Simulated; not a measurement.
# BN: hot electrons and the phonons, part 4 of 4

How does electronic heating change the bonding of BN?

DFT PBE, scalar-relativistic, plane waves, PAW.

So far. Step 9 (Self-consistent run, smearing width 0.9 eV, width 0.9 …): Against step 7 (now smearing width 0.9 eV and width 0.9 eV), the free energy moves by -8.8 meV an atom, the gap on the ground-state mesh goes from 5.23 to 5.24 eV and the pressure goes from 0.01 to 0.66 GPa. The relaxed cell has a = 2.555, c = 4.225 Å (conventional setting).

## Step 12: Dispersion with thermal carriers, carrier screening no (continued)

Phonopy on the run's constants, 21x21x13 mesh, Gaussian sigma 9.4 cm⁻¹. The modes by wavenumber; read off at these points; values in 1/cm⁻¹/cell:

```
wavenumber (cm⁻¹)        B        N
                0   1.0e-5   1.0e-5
               25        0        0
               50   1.7e-5   2.7e-5
               75   4.3e-5   6.0e-5
              100   8.0e-5   1.0e-4
              125   1.6e-4   2.0e-4
              150   2.0e-4   2.5e-4
              175   2.5e-4   3.3e-4
              200   3.8e-4   5.0e-4
              225   4.4e-4   5.8e-4
              250   6.3e-4   8.2e-4
              275   6.2e-4   8.0e-4
              300   9.2e-4  0.00119
              325  0.00108  0.00140
              350  0.00128  0.00165
              375  0.00149  0.00192
              400  0.00201  0.00261
              425  0.00221  0.00286
              450  0.00267  0.00349
              475  0.00373  0.00489
              500  0.00417  0.00546
              525  0.00486  0.00628
              550  0.00582  0.00729
              575  0.00705  0.00844
              600  0.00639  0.00789
              625  0.00505  0.00641
              650  0.00503  0.00656
              675  0.00453  0.00606
              700  0.00421  0.00578
              725  0.00402  0.00571
              750  0.00362  0.00527
              775  0.00336  0.00495
              800  0.00360  0.00571
              825  0.00334  0.00549
              850  0.00413  0.00713
              875  0.00549  0.00910
              900   0.0111   0.0147
              925   0.0152   0.0179
              950   0.0183   0.0189
              975   0.0243   0.0219
             1000   0.0179   0.0136
             1025  0.00858  0.00424
             1050  0.00847  0.00225
             1075  0.00732  0.00184
             1100  0.00762  0.00241
             1125  0.00774  0.00280
             1150  0.00609  0.00284
             1175  0.00514  0.00290
             1200  0.00445  0.00285
             1225  0.00349  0.00245
             1250  0.00147  0.00110
             1275   4.2e-5   3.3e-5
             1300        0        0
```

Harmonic mean-square displacement, third of the trace. U eq, by row:

```
T (K)  B1 U_eq (Å²)  B2 U_eq (Å²)  N3 U_eq (Å²)  N4 U_eq (Å²)
    0       0.00203       0.00203        0.0017        0.0017
  100       0.00205       0.00205       0.00172       0.00172
  300       0.00236       0.00236       0.00203       0.00203
  600       0.00332       0.00332       0.00293       0.00293
```

U (Cartesian) at 300 K (Å²), principal values of the symmetric part by kind of site:

```
atom  atoms with these values     low  middle    high    mean
  B1                        2  0.0023  0.0024  0.0024  0.0024
  N3                        2  0.0019  0.0021  0.0021  0.0020
```

In full for N3:

```
0.0021 0.0000 0.0000
0.0000 0.0021 0.0000
0.0000 0.0000 0.0019
```

Transverse modes. Infrared lines, with heights relative to the strongest:

```
position (cm⁻¹)  label  IR intensity ((D/A)^2/amu), degenerate modes summed, relative
            472     E2                                                            0.0
            939     E2                                                            0.0
            949     B1                                                            0.0
           1006     A1                                                             56
           1040     E1                                                            100
           1110     B1                                                            0.0
```

## Step 13: Dispersion with thermal carriers, carrier screening yes

File input.yaml:

```yaml
crystal:
  lattice:
    - [2.5545414624, 0.0, 0.0]
    - [-1.2772707312, 2.2122978014, 0.0]
    - [0.0, 0.0, 4.224553678]
  atoms:
    - { symbol: B, position: [0.6666666667, 0.3333333333, 0.9998056316] }
    - { symbol: B, position: [0.3333333333, 0.6666666667, 0.4998056316] }
    - { symbol: "N", position: [0.6666666667, 0.3333333333, 0.6251943684] }
    - { symbol: "N", position: [0.3333333333, 0.6666666667, 0.1251943684] }
kpoints:
  mp_grid: { grid: [16, 16, 8] }
hamiltonian:
  xc: pbe
scf:
  occupations: { method: fermi_dirac, width: 0.3 }
  n_extra_bands: 10
output:
  eigenvalues: true
phonons:
  method: dfpt
  qmesh: [2, 2, 2]
  temperatures: { t_max: 1000, t_step: 50 }
  qpath:
    path:
      - [[0.0, 0.0, 0.0], [0.5, 0.0, 0.0], [0.33333333, 0.33333333, 0.0], [0.0, 0.0, 0.0], [0.0, 0.0, 0.5], [0.5, 0.0, 0.5], [0.33333333, 0.33333333, 0.5], [0.0, 0.0, 0.5]]
      - [[0.5, 0.0, 0.5], [0.5, 0.0, 0.0]]
      - [[0.33333333, 0.33333333, 0.5], [0.33333333, 0.33333333, 0.0]]
    npoints: 10
  carrier_screening: true
```

Command:

```
dft run input.yaml --threads 4 --pin off --max-ram 8192MiB --backend cpu --events-out ev --progress --plain --runs-dir out
```

Numbers of over 12 decimals in the logs are rounded to 6 here.

The program printed:

```text
[...]
Crystal: 4 atoms, lattice volume = 23.875 Å³
Basis set: ecut = 420 eV, 465 PW (Γ), exchange–correlation on 36×36×60 points (8 copies of the dense FFT grid, shifted against one another)
Bands: 18, of which v1, the nominal top of the filled ones, is band 8 counted from 1 (7 counted from 0)
Symmetry: 12 space group operations
k-points: 150 of 2048 (time reversal used)
[...]
949.35      1             0.0000
       1039.94      2            51.7858
       1109.98      1             0.0000
       1246.90      1            28.7442
  the carriers of the deck's filling screen more than half of the dipole–dipole term, in a medium of the cell's mean ε∞, within 7.51e-3 Å⁻¹ of Γ, 3.50e-3 of the lattice's Debye wave vector; it is laid as they screen it
--- Phonons (arbitrary-q DFPT): 4 irreducible q on the 2×2×2 mesh ---
[...]
interpolated dispersion: 94 rows × 12 modes
[...]
[key lines of the parts left out:]
SCF converged after 7 iterations
Free energy (F): -1084.482899 eV
Fermi energy:    13.950653 eV
```

The job ended after 88 s (4 threads of Arm Neoverse V1, shared host; peak memory 1 GiB).

This step gave:

```yaml
highest_frequency: 1223 cm⁻¹
mean_frequency: 829.8 cm⁻¹
debye_temperature_moment2: 1598 K, from the second moment of the spectrum
log_mean_frequency: 790.5 cm⁻¹
```

For the highest frequency, step 12 gave 1259 cm⁻¹; this run, with with carrier screening, gives 1223 cm⁻¹ (-3 %).

## Step 14: Results

* Fermi-Dirac width x as an electron temperature (eV), first and last: 0.05 and 0.9
* electron temperature (K), first and last: 580 and 10444
* pressure change (GPa), first and last: 0.002 and 0.663
* gap between the band sets (eV), first and last: 5.227 and 5.235
* Fermi level - valence top (eV), first and last: 2.627 and 2.820
* largest force component (eV/Å), first and last: 0.0011 and 0.0371
* highest Γ mode (cm⁻¹), first and last: 1110 and 1095
* lowest optical Γ mode (cm⁻¹), first and last: 471.8 and 468

In words: With a Fermi–Dirac width of 0.9 eV the highest zone-centre frequency falls by 1.4 %. The highest zone-centre frequency goes from 1110 to 1095 cm⁻¹ at the last point. At the last point the carriers raise the mean pressure on the clamped cell by 0.7 GPa. Frequencies are ranked by size, not followed by pattern, so where modes cross a single mode can soften far more than these figures show. In the members of the series only the zone centre was solved for the phonons. The ions stay cold while the electrons are hot.

[Launcher and loader lines and one remark on files are left out of these logs.]

[Logs are printed without paths, hosts, clocks, repeated set-up lines and the standing remarks that a program may print on its own settings, such as how far it seeks lower states.]

[Hosts, paths, dates, database ids (printed as entryN), source tags and the programs' standing remarks are cut or masked in the printed files.]
